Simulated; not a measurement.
## Lattice dynamics of InAs (Fm-3m)

Wanted: phonon frequencies of InAs (Fm-3m) and what follows from them.

Main program and level: unnamed code; DFT PBEsol, scalar-relativistic, plane waves, PAW; PAW set soft_1.

### 1. The structure

Symmetry: Fm-3m, No. 225, cubic system. Conventional cell: a = 5.755 Å, b = 5.755 Å, c = 5.755 Å, α = 90.00°, β = 90.00°, γ = 90.00°. Nearest to In lie 6 As at 2.88 Å. Nearest to As lie 6 In at 2.88 Å. Farther neighbours are not listed.

### 2. Relaxation

The cell and atoms are relaxed, since residual forces and stress would shift the frequencies.

Contents of input.yaml:

```yaml
crystal:
  lattice:
    - [0.0, 2.877304, 2.877304]
    - [2.877304, 0.0, 2.877304]
    - [2.877304, 2.877304, 0.0]
  atoms:
    - { symbol: In, position: [0.5, 0.5, 0.5] }
    - { symbol: As, position: [0.0, 0.0, 0.0] }
kpoints:
  mp_grid: { grid: [12, 12, 12] }
hamiltonian:
  xc: pbesol
  pseudopotentials: { kind: paw, paw: { folder: soft_1 }, xc_functional: pbe }
scf:
  occupations: { method: gaussian, width: 0.1 }
output:
  forces: true
  stress: true
  eigenvalues: true
  write_density: true
  write_potential: true
  elf: true
  volumetric_format: npy
relax:
  adjacent_minimum: "off"
  f_tol: 0.005
  max_steps: 80
  cell: { stress_tol: 0.05 }
```

Launch:

```
dft run input.yaml --threads 4 --pin off --max-ram 10240MiB --backend cpu --events-out ev --progress --plain --runs-dir out
```

Numbers of over 12 decimals in the logs are rounded to 6 here.

What it wrote:

```text
Engine: dft, aarch64-unknown-linux-gnu
Pseudopotentials: kind: paw
Pseudopotential: In, paw, valence charge 13, recommended cutoff 420 eV (normal), soft_1/In.paw
Pseudopotential: As, paw, valence charge 15, recommended cutoff 420 eV (normal), soft_1/As.paw
Functional definition: PBEsol
  exchange = pbesol_x
  correlation = pbesol_c
Crystal: 2 atoms, lattice volume = 47.642 Å³
Basis set: ecut = 420 eV, 941 PW (Γ), exchange–correlation on 60×60×60 points (8 copies of the dense FFT grid, shifted against one another)
Bands: 18, of which v1, the nominal top of the filled ones, is band 14 counted from 1 (13 counted from 0)
Symmetry: 48 space group operations
Space group: Fm-3m (ITA 225), of the structure as read, at distance tolerance 3.6e-5 Å
k-points: 72 of 1728
Non-local potential: In, projectors of the file, l = 0: 2, l = 1: 2, l = 2: 2, l = 3: 1
Non-local potential: As, projectors of the file, l = 0: 2, l = 1: 2, l = 2: 3, l = 3: 1
PAW form: soft (Blöchl's): semilocal exchange-correlation on the pseudo side does not see the compensation charge
PAW frozen core: In, regenerated for the run's functional, and the local potential with it (the file was generated under x = pbe(κ = 0.804, μ = 0.219515), c = pbe(β = 0.066725))
PAW frozen core: As, regenerated for the run's functional, and the local potential with it (the file was generated under x = pbe(κ = 0.804, μ = 0.219515), c = pbe(β = 0.066725))
PAW one-centre angular grid: In, 590 points (default); XC on 64 Gauss nodes
PAW one-centre angular grid: As, 590 points (default); XC on 64 Gauss nodes
Initial density: superposition of atomic densities (chi_scale 0.1, normalization cell, long waves kept (reshape's long-wave potential 0.00 eV rms))
Initial wavefunctions: pseudopotential atomic-orbital guess
Functional: x = pbesol(κ = 0.804, μ = 0.123457), c = pbesol(β = 0.046)
SCF iter   1: F=—  HF=-10338.638550 eV  |F-HF|=—  |Δ(HF+E_count)|=         —  Δρ=2.24e-2  dr2=1.49e-1  ethr=3.10e-3  ⟨swp⟩=5.8  Hψ=6395  notcnv=0
preconditioner: auto → Kerker (q_TF=auto, 2.497 Å⁻¹)  [metal: Δε(μ)=0.017 eV  Ē_g=14.496 eV  σ=0.100 eV  W_gap=0.10  n_scr=14 (ndim 8)  ℏωp=22.8 eV  f_vac=0.000  D(μ)=1.48/eV (n_scr^D=14)]
SCF iter   2: F=—  HF=-10338.606019 eV  |F-HF|=—  |Δ(HF+E_count)|=   3.25e-2  Δρ=1.37e-2  dr2=5.72e-2  ethr=5.33e-4  ⟨swp⟩=2.0  Hψ=2138  notcnv=0
SCF iter   3: F=—  HF=-10338.591909 eV  |F-HF|=—  |Δ(HF+E_count)|=   1.41e-2  Δρ=1.90e-3  dr2=1.35e-3  ethr=2.04e-4  ⟨swp⟩=2.3  Hψ=2539  notcnv=0
SCF iter   4: F=—  HF=-10338.591070 eV  |F-HF|=—  |Δ(HF+E_count)|=   8.39e-4  Δρ=8.81e-4  dr2=3.56e-4  ethr=4.84e-6  ⟨swp⟩=2.0  Hψ=2307  notcnv=0
SCF iter   5: F=—  HF=-10338.591218 eV  |F-HF|=—  |Δ(HF+E_count)|=   1.48e-4  Δρ=2.13e-4  dr2=2.12e-5  ethr=1.27e-6  ⟨swp⟩=2.5  Hψ=1979  notcnv=0
SCF iter   6: F=—  HF=-10338.591232 eV  |F-HF|=—  |Δ(HF+E_count)|=   1.44e-5  Δρ=5.86e-5  dr2=2.33e-6  ethr=7.59e-8  ⟨swp⟩=2.2  Hψ=2263  notcnv=0
SCF iter   7: F=—  HF=-10338.591233 eV  |F-HF|=—  |Δ(HF+E_count)|=   1.01e-6  Δρ=1.69e-5  dr2=2.28e-7  ethr=8.33e-9  ⟨swp⟩=2.0  Hψ=2305  notcnv=0
SCF iter   8: F=-10338.591233 eV  HF=-10338.591233 eV  |F-HF|=1.56e-8  |Δ(HF+E_count)|=   2.42e-8  Δρ=4.18e-6  dr2=5.57e-9  ethr=3.57e-10  ⟨swp⟩=8.8  Hψ=8465  notcnv=0
SCF 1 converged in 8 iterations: F = -10338.591233 eV  dr2 = 5.57e-9
  greatest PAW one-centre occupation: 0.999 electrons in one spin orbital (limit 2), on the As atom at site 1 (counted from 0), in its partial waves of l = 2
relax step   1: F+E_penalty+E_count = -10338.59123326 eV  Δ(F+E_penalty+E_count) = +0.000e0 eV  max|allowed force component| = 1.943e-29 eV/Å  Δτ_max = 0.0000 Å  P = -3.352 GPa  Ω = 47.642 Å³  (8 SCF iters, dr2 threshold 1.00e-7 eV, accepted)
Crystal: 2 atoms, lattice volume = 43.516 Å³
Basis set: ecut = 420 eV, 869 PW (Γ), exchange–correlation on 60×60×60 points (8 copies of the dense FFT grid, shifted against one another)
Initial density: handed on by an earlier stage of this run
Initial wavefunctions: those handed on with the density
iter 1 solved again at ethr=2.02e-5 eV; its pass at ethr=3.10e-3 eV (dr2=5.66e-3 eV) is discarded
SCF iter   1: F=—  HF=-10338.606105 eV  |F-HF|=—  |Δ(HF+E_count)|=         —  Δρ=3.17e-3  dr2=5.57e-3  ethr=2.02e-5  ⟨swp⟩=1.2  Hψ=7778  notcnv=0
preconditioner: auto → Kerker (q_TF=auto, 2.535 Å⁻¹)  [metal: Δε(μ)=0.024 eV  Ē_g=14.984 eV  σ=0.100 eV  W_gap=0.13  n_scr=14 (ndim 8)  ℏωp=23.9 eV  f_vac=0.000  D(μ)=1.33/eV (n_scr^D=14)]
SCF iter   2: F=—  HF=-10338.605323 eV  |F-HF|=—  |Δ(HF+E_count)|=   7.83e-4  Δρ=1.94e-3  dr2=1.95e-3  ethr=1.99e-5  ⟨swp⟩=1.0  Hψ=1296  notcnv=0
SCF iter   3: F=—  HF=-10338.605087 eV  |F-HF|=—  |Δ(HF+E_count)|=   2.36e-4  Δρ=4.36e-4  dr2=1.10e-4  ethr=6.97e-6  ⟨swp⟩=2.6  Hψ=2302  notcnv=0
SCF iter   4: F=—  HF=-10338.605049 eV  |F-HF|=—  |Δ(HF+E_count)|=   3.79e-5  Δρ=2.14e-4  dr2=1.88e-5  ethr=3.93e-7  ⟨swp⟩=2.0  Hψ=2304  notcnv=0
SCF iter   5: F=—  HF=-10338.605057 eV  |F-HF|=—  |Δ(HF+E_count)|=   8.43e-6  Δρ=5.37e-5  dr2=1.87e-6  ethr=6.71e-8  ⟨swp⟩=2.2  Hψ=2153  notcnv=0
SCF iter   6: F=-10338.605058 eV  HF=-10338.605058 eV  |F-HF|=1.17e-8  |Δ(HF+E_count)|=   5.07e-7  Δρ=1.61e-5  dr2=1.28e-7  ethr=7.14e-10  ⟨swp⟩=6.1  Hψ=8254  notcnv=0
SCF 2 converged in 6 iterations: F = -10338.605058 eV  dr2 = 1.28e-7
relax step   2: F+E_penalty+E_count = -10338.60505759 eV  Δ(F+E_penalty+E_count) = -1.382e-2 eV  max|allowed force component| = 1.088e-29 eV/Å  Δτ_max = 0.0000 Å  P = +2.863 GPa  Ω = 43.516 Å³  energy of the carried Pulay correction = +5.970e-4 eV  (6 SCF iters, dr2 threshold 2.00e-7 eV, accepted)
Crystal: 2 atoms, lattice volume = 45.324 Å³
Basis set: ecut = 420 eV, 893 PW (Γ), exchange–correlation on 60×60×60 points (8 copies of the dense FFT grid, shifted against one another)
iter 1 solved again at ethr=5.04e-6 eV; its pass at ethr=3.10e-3 eV (dr2=1.41e-3 eV) is discarded
SCF iter   1: F=—  HF=-10338.619073 eV  |F-HF|=—  |Δ(HF+E_count)|=         —  Δρ=1.51e-3  dr2=1.39e-3  ethr=5.04e-6  ⟨swp⟩=1.4  Hψ=7691  notcnv=0
preconditioner: auto → Kerker (q_TF=auto, 2.518 Å⁻¹)  [metal: Δε(μ)=0.036 eV  Ē_g=14.815 eV  σ=0.100 eV  W_gap=0.20  n_scr=14 (ndim 8)  ℏωp=23.4 eV  f_vac=0.000  D(μ)=1.47/eV (n_scr^D=14)]
SCF iter   2: F=—  HF=-10338.618881 eV  |F-HF|=—  |Δ(HF+E_count)|=   1.92e-4  Δρ=9.20e-4  dr2=4.76e-4  ethr=4.95e-6  ⟨swp⟩=1.0  Hψ=1300  notcnv=0
SCF iter   3: F=—  HF=-10338.618828 eV  |F-HF|=—  |Δ(HF+E_count)|=   5.30e-5  Δρ=2.12e-4  dr2=2.76e-5  ethr=1.70e-6  ⟨swp⟩=2.6  Hψ=2300  notcnv=0
SCF iter   4: F=—  HF=-10338.618820 eV  |F-HF|=—  |Δ(HF+E_count)|=   8.20e-6  Δρ=1.03e-4  dr2=4.58e-6  ethr=9.84e-8  ⟨swp⟩=2.0  Hψ=2303  notcnv=0
SCF iter   5: F=—  HF=-10338.618822 eV  |F-HF|=—  |Δ(HF+E_count)|=   2.37e-6  Δρ=2.52e-5  dr2=4.43e-7  ethr=1.64e-8  ⟨swp⟩=2.2  Hψ=1812  notcnv=0
SCF iter   6: F=-10338.618822 eV  HF=-10338.618822 eV  |F-HF|=3.81e-9  |Δ(HF+E_count)|=   1.34e-7  Δρ=7.86e-6  dr2=3.28e-8  ethr=7.14e-10  ⟨swp⟩=8.7  Hψ=8415  notcnv=0
SCF 3 converged in 6 iterations: F = -10338.618822 eV  dr2 = 3.28e-8
relax step   3: F+E_penalty+E_count = -10338.61882206 eV  Δ(F+E_penalty+E_count) = -1.376e-2 eV  max|allowed force component| = 2.133e-29 eV/Å  Δτ_max = 0.0000 Å  P = -0.263 GPa  Ω = 45.324 Å³  energy of the carried Pulay correction = +3.288e-4 eV  (6 SCF iters, dr2 threshold 2.00e-7 eV, accepted)
[...]
relax step   4: F+E_penalty+E_count = -10338.61898397 eV  Δ(F+E_penalty+E_count) = -1.619e-4 eV  max|allowed force component| = 1.505e-29 eV/Å  Δτ_max = 0.0000 Å  P = -0.017 GPa  Ω = 45.166 Å³  energy of the carried Pulay correction = +3.518e-4 eV  (4 SCF iters, dr2 threshold 1.74e-7 eV, accepted)
Basis set: ecut = 420 eV, 893 PW (Γ), exchange–correlation on 54×54×54 points (8 copies of the dense FFT grid, shifted against one another)
Initial wavefunctions: pseudopotential atomic-orbital guess (no wavefunctions were taken with the density)
iter 1 solved again at ethr=5.02e-8 eV; its pass at ethr=3.10e-3 eV (dr2=1.40e-5 eV) is discarded
SCF iter   1: F=—  HF=-10338.618657 eV  |F-HF|=—  |Δ(HF+E_count)|=         —  Δρ=5.10e-5  dr2=2.51e-7  ethr=5.02e-8  ⟨swp⟩=2.8  Hψ=9821  notcnv=0
preconditioner: auto → Kerker (q_TF=auto, 2.519 Å⁻¹)  [metal: Δε(μ)=0.052 eV  Ē_g=14.819 eV  σ=0.100 eV  W_gap=0.29  n_scr=14 (ndim 8)  ℏωp=23.4 eV  f_vac=0.000  D(μ)=1.44/eV (n_scr^D=14)]
SCF iter   2: F=—  HF=-10338.618659 eV  |F-HF|=—  |Δ(HF+E_count)|=   1.92e-6  Δρ=2.80e-5  dr2=9.63e-8  ethr=8.96e-10  ⟨swp⟩=2.0  Hψ=2200  notcnv=0
SCF iter   3: F=—  HF=-10338.618659 eV  |F-HF|=—  |Δ(HF+E_count)|=   4.84e-8  Δρ=8.52e-6  dr2=1.61e-8  ethr=3.44e-10  ⟨swp⟩=2.0  Hψ=1946  notcnv=0
SCF iter   4: F=—  HF=-10338.618659 eV  |F-HF|=—  |Δ(HF+E_count)|=   1.18e-9  Δρ=1.67e-6  dr2=1.06e-9  ethr=5.75e-11  ⟨swp⟩=2.1  Hψ=2259  notcnv=0
SCF iter   5: F=—  HF=-10338.618659 eV  |F-HF|=—  |Δ(HF+E_count)|=  4.18e-10  Δρ=7.37e-7  dr2=1.86e-10  ethr=3.77e-12  ⟨swp⟩=2.0  Hψ=2306  notcnv=0
SCF iter   6: F=-10338.618659 eV  HF=-10338.618659 eV  |F-HF|=5.46e-12  |Δ(HF+E_count)|=  2.49e-10  Δρ=1.60e-7  dr2=1.48e-11  ethr=1.00e-12  ⟨swp⟩=3.8  Hψ=5820  notcnv=0
SCF 5 converged in 6 iterations: F = -10338.618659 eV  dr2 = 1.48e-11
relax step   5: F+E_penalty+E_count = -10338.61865913 eV  Δ(F+E_penalty+E_count) = +3.248e-4 eV  max|allowed force component| = 1.210e-29 eV/Å  Δτ_max = 0.0000 Å  P = -0.021 GPa  Ω = 45.166 Å³  stress off target by 2.09e-2 GPa  SCF on the basis re-selected at this cell (its energy is not comparable with the rows above)  (6 SCF iters)
basis re-selected at this cell: Δ(F+E_penalty+E_count) = +3.248e-4 eV, ΔP = -0.004 GPa vs the last step (what re-selecting the basis moved, of the pressure what is left beyond the Pulay correction that the steps carried, after the strain that the cell walked since its last selection, with what the two solves' SCF thresholds leave and, on support functions, any second-order correction that the steps lacked; it is no measure of the basis error at this ecutwfc). The dense FFT grid was sized anew with the basis: this SCF ran on 27×27×27 points, the steps before it on 30×30×30, so part of this shift can come from that change (see relax.cell in the input reference). [rest of the remark cut]
SCF converged after 6 iterations
Free energy (F): -10338.618659 eV
Harris-Foulkes:  -10338.618659 eV  (|F-HF|=5.46e-12)
Internal energy: -10338.611443 eV  (E = F + TS)
E sigma→0 (E₀):  -10338.615051 eV
Entropy (-TS):   -0.007216 eV (-3.608 meV/atom)
Fermi energy:    10.209170 eV
--- Per-component energies (eV) ---
  E_band       = -246.473163
  E_kinetic    = 316.051712
  E_local      = -2914.139384  (includes V_loc(G=0)·N_el)
  E_nonlocal   = -63.350438
  E_hartree    = 1484.264778
  E_xc         = -211.981317
  E_vxc        = -163.770645  (∫ρ·V_xc dr)
  E_paw        = -6108.722389  (= ΣΔE_a)
  E_vpaw       = -389.793889  (= ΣTr[D̂ρ^β])
  E_aug_tail   = 0.000099  (compensation charges beyond the density's cutoff)
  E_ewald      = -2841.936836
  E_core_change = 1.202334  (= ΣΔE_core)
  E_smearing   = -0.007216  (= −TS)
  E_closure    = 0.000000  (closes the sum)
  Σ components = -10338.618659   (vs F -10338.618659, Δ=0.00e0)
--- Forces (eV/Å), atoms counted from 1 ---
  atom   1  In     0.00000000     0.00000000    -0.00000000
  atom   2  As     0.00000000    -0.00000000    -0.00000000
  max |Σ_I F_I| component: 2.63e-29 eV/Å
--- Stress (GPa, compression-positive) ---
       -0.020926       0.000000       0.000000
        0.000000      -0.020926       0.000000
       -0.000000       0.000000      -0.020926
  P = ⅓ Tr σ = -0.0209 GPa (-0.209 kbar)
--- Band table (eV; the first three rows and the last of 72) ---
  k-point 0: bands = [... 10 lower, -2.2182, 9.9199, 10.0430, 10.0430, 10.0430, 17.4817, 17.4817, 17.4817]
  k-point 1: bands = [... 10 lower, -2.1373, 8.6211, 10.0562, 10.0562, 11.2090, 16.7198, 17.1427, 17.1427]
  k-point 2: bands = [... 10 lower, -1.8989, 7.2335, 10.1006, 10.1006, 12.1315, 15.9437, 16.1272, 16.1272]
  k-point 71: bands = [... 10 lower, 0.6628, 5.3341, 6.2888, 6.2888, 12.6421, 14.4442, 17.1272, 17.1272]
--- Relaxed structure (4 steps of the walk, 4 accepted, 1 SCFs on fresh bases) ---
  F+E_penalty+E_count = -10338.61865913 eV   max|allowed force component| = 1.210e-29 eV/Å   (the final SCF, on the basis selected at the relaxed cell)
  cell:  # Å, volume = 45.1661 Å³
    - [0, 2.826578, 2.826578]
    - [2.826578, 0, 2.826578]
    - [2.826578, 2.826578, 0]
  atoms:
    - { symbol: In, position: [0.5, 0.5, 0.5] }
    - { symbol: As, position: [0, 0, 0] }
```

Wall time 4.3 s (4 threads of Arm Neoverse V2, shared host); peak memory 0.4 GiB.

The steps of the relaxation:

```
step  energy less that of the first step (eV)  largest force component (eV/Å)  pressure (GPa)  volume (Å³)
   1                                   0.0000                          0.0000           -3.35        47.64
   2                                  -0.0138                          0.0000            2.86        43.52
   3                                  -0.0276                          0.0000           -0.26        45.32
   4                                  -0.0278                          0.0000           -0.02        45.17
  5*                                  -0.0274                          0.0000           -0.02        45.17
```

Relaxation steps marked * repeat the geometry before them on a plane-wave basis chosen anew for their cell, so energy and pressure can jump there.

Forces are held to the 48 operations that the run works with; a distortion that breaks them can't arise in this run.

```
conventional cell, symmetrised  before  after  change
                         a (Å)   5.755  5.653  -1.8 %
                         b (Å)   5.755  5.653  -1.8 %
                         c (Å)   5.755  5.653  -1.8 %
              volume (Å³/atom)   23.82  22.58  -5.2 %
```

Final coordinates:

```xyz
2
Lattice="0.0000 2.8266 2.8266 2.8266 0.0000 2.8266 2.8266 2.8266 0.0000" Properties=species:S:1:pos:R:3 pbc="T T T"
In    2.8266    2.8266    2.8266
As    0.0000    0.0000    0.0000
```

This step gave:

```yaml
pressure: -0.02093 GPa
volume_per_atom: 22.58 Å³
gap_on_the_k_mesh: 0 eV
```

ELF in the ac plane of the conventional cell at fractional y = 0.000, with atoms of In and As within 0.2 Å of it. It is the smooth field of the valence electrons, not physical close to the nuclei.

Ten even steps from '_' (0.01) to '@' (0.67), each cell a mean:
```
::++@@@@++--::____..--==##@@##--
##%%@@%%==----::::------**@@@@##
@@@@%%++----------------==##@@@@
####++::::--==++++++==::::==**##
==----::::++%%@@@@%%**==::----==
--------++%%@@@@@@@@@@**==------
__::----##@@%%++==##@@%%++----..
____--==##@@##::..==@@@@++--::__
__..--==##@@##--::++@@@@++--::__
::------**@@@@####%%@@%%==----::
--------==##@@@@@@@@%%++--------
++++==::::==**######++::::--==++
@@%%**==::----====----::::++%%@@
@@@@@@**==--------------++%%@@@@
==##@@%%++----..__::----##@@%%++
..==@@@@++--::______--==##@@##::
```
Columns run along a (5.7 Å), rows up along c (5.7 Å), edges of the conventional cell, whose origin can differ from the input's. Atoms in or near the plane, at fractional coordinates: In at (0.50, 0.00), In at (0.00, 0.50), As at (0.00, 0.00), As at (0.50, 0.50).

Electrostatic potential energy in the ac plane of the conventional cell at fractional y = 0.000, with atoms of In and As within 0.2 Å of it. With pseudopotentials it is smooth inside the atoms' cores, unlike the true potential.

Ten even steps from '_' (-28 eV) to '@' (24 eV), each cell a mean:
```
@@**==****==________::**##++==@@
++==++####**--____..==**##**====
++++########**====++**######**++
##############****##############
****##########******########****
::--**######++======**####**==::
____--**##++==**##++==**##++..__
____::**##++++@@@@##==****==____
____::**##++==@@@@**==****==____
__..==**##**====++==++####**--__
==++**######**++++++########**==
**############################**
****########********##########**
====**####**==::::--**######++==
##++==**##++..______--**##++==**
@@##==****==________::**##++++@@
```
Columns run along a (5.7 Å; values clipped at the 3rd and 97th percentile), rows up along c (5.7 Å), edges of the conventional cell, whose origin can differ from the input's. Atoms in or near the plane, at fractional coordinates: In at (0.50, 0.00), In at (0.00, 0.50), As at (0.00, 0.00), As at (0.50, 0.50).

Valence density in the ac plane of the conventional cell at fractional y = 0.000, with atoms of In and As within 0.2 Å of it. It is the smooth field of the valence electrons, not physical close to the nuclei.

Ten steps, logarithmic in the rise over the least value, from '0' (0 e/Å³) to '9' (34 e/Å³), each cell a mean:
```
9621014665310148
4210012453100124
1100001121000011
1000000010000000
1000000111000001
3210001221100013
6420012674110135
7631114997211256
6531014896210146
5310012442100124
2100001111000011
1000000010000000
1100000110000001
2110001332100012
7411013564200126
9721125676311149
```
Columns run along a (5.7 Å), rows up along c (5.7 Å), edges of the conventional cell, whose origin can differ from the input's. Atoms in or near the plane, at fractional coordinates: In at (0.50, 0.00), In at (0.00, 0.50), As at (0.00, 0.00), As at (0.50, 0.50).

In this step the volume went from 23.82 to 22.58 Å³/atom.

### 3. Relaxing to small forces for the phonons

Phonons need a cell at rest on their own settings, so the relaxation is repeated with tight tolerances on forces and stress on the k mesh and occupations of the first response run.

input.yaml, the sections that differ from step 2:

```yaml
crystal:
  lattice:
    - [0.0, 2.8265777976, 2.8265777976]
    - [2.8265777976, 0.0, 2.8265777976]
    - [2.8265777976, 2.8265777976, 0.0]
  atoms:
    - { symbol: In, position: [0.5, 0.5, 0.5] }
    - { symbol: As, position: [0.0, 0.0, 0.0] }
scf:
  occupations: { method: methfessel_paxton, width: 0.2 }
output:
  forces: true
  stress: true
  eigenvalues: true
relax:
  adjacent_minimum: "off"
  f_tol: 0.001
  max_steps: 60
  cell: { stress_tol: 0.01 }
# kpoints, hamiltonian: as in step 2
```

What it wrote:

```text
[...]
Crystal: 2 atoms, lattice volume = 45.166 Å³
Basis set: ecut = 420 eV, 893 PW (Γ), exchange–correlation on 54×54×54 points (8 copies of the dense FFT grid, shifted against one another)
Bands: 18, of which v1, the nominal top of the filled ones, is band 14 counted from 1 (13 counted from 0)
Symmetry: 48 space group operations
[...]
k-points: 72 of 1728
[...]
k-point 71: bands = [... 10 lower, 0.6699, 5.3405, 6.2940, 6.2940, 12.6518, 14.4537, 17.1359, 17.1359]
--- Relaxed structure (3 steps of the walk, 3 accepted, 1 SCFs on fresh bases) ---
[...]
cell:  # Å, volume = 45.1425 Å³
    - [0, 2.826085, 2.826085]
    - [2.826085, 0, 2.826085]
    - [2.826085, 2.826085, 0]
  atoms:
    - { symbol: In, position: [0.500000, 0.500000, 0.500000] }
    - { symbol: As, position: [0, 0, 0] }
[key lines of the parts left out:]
SCF converged after 6 iterations
Free energy (F): -10338.615860 eV
Fermi energy:    10.220747 eV
P = ⅓ Tr σ = -0.0002 GPa (-0.002 kbar)
```

It took 3.2 s on 4 threads; peak memory 0.38 GiB.

Little changed from the start: no atom moved by 0.005 Å and no cell edge by 0.1 %.

Numbers from this step:

| Property | Result |
| --- | --- |
| pressure | -1.59e-4 GPa |
| volume per atom | 22.57 Å³ |

The forces vanish by symmetry and the pressure is 0.000 GPa, within the tolerances set. The cell now holds 22.57 Å³/atom.

(Continued in part 2 of 3.)

[Logs are printed without paths, hosts, clocks, repeated set-up lines and the standing remarks that a program may print on its own settings, such as how far it seeks lower states.]

[Hosts, paths, dates, database ids (printed as entryN), source tags and the programs' standing remarks are cut or masked in the printed files.]
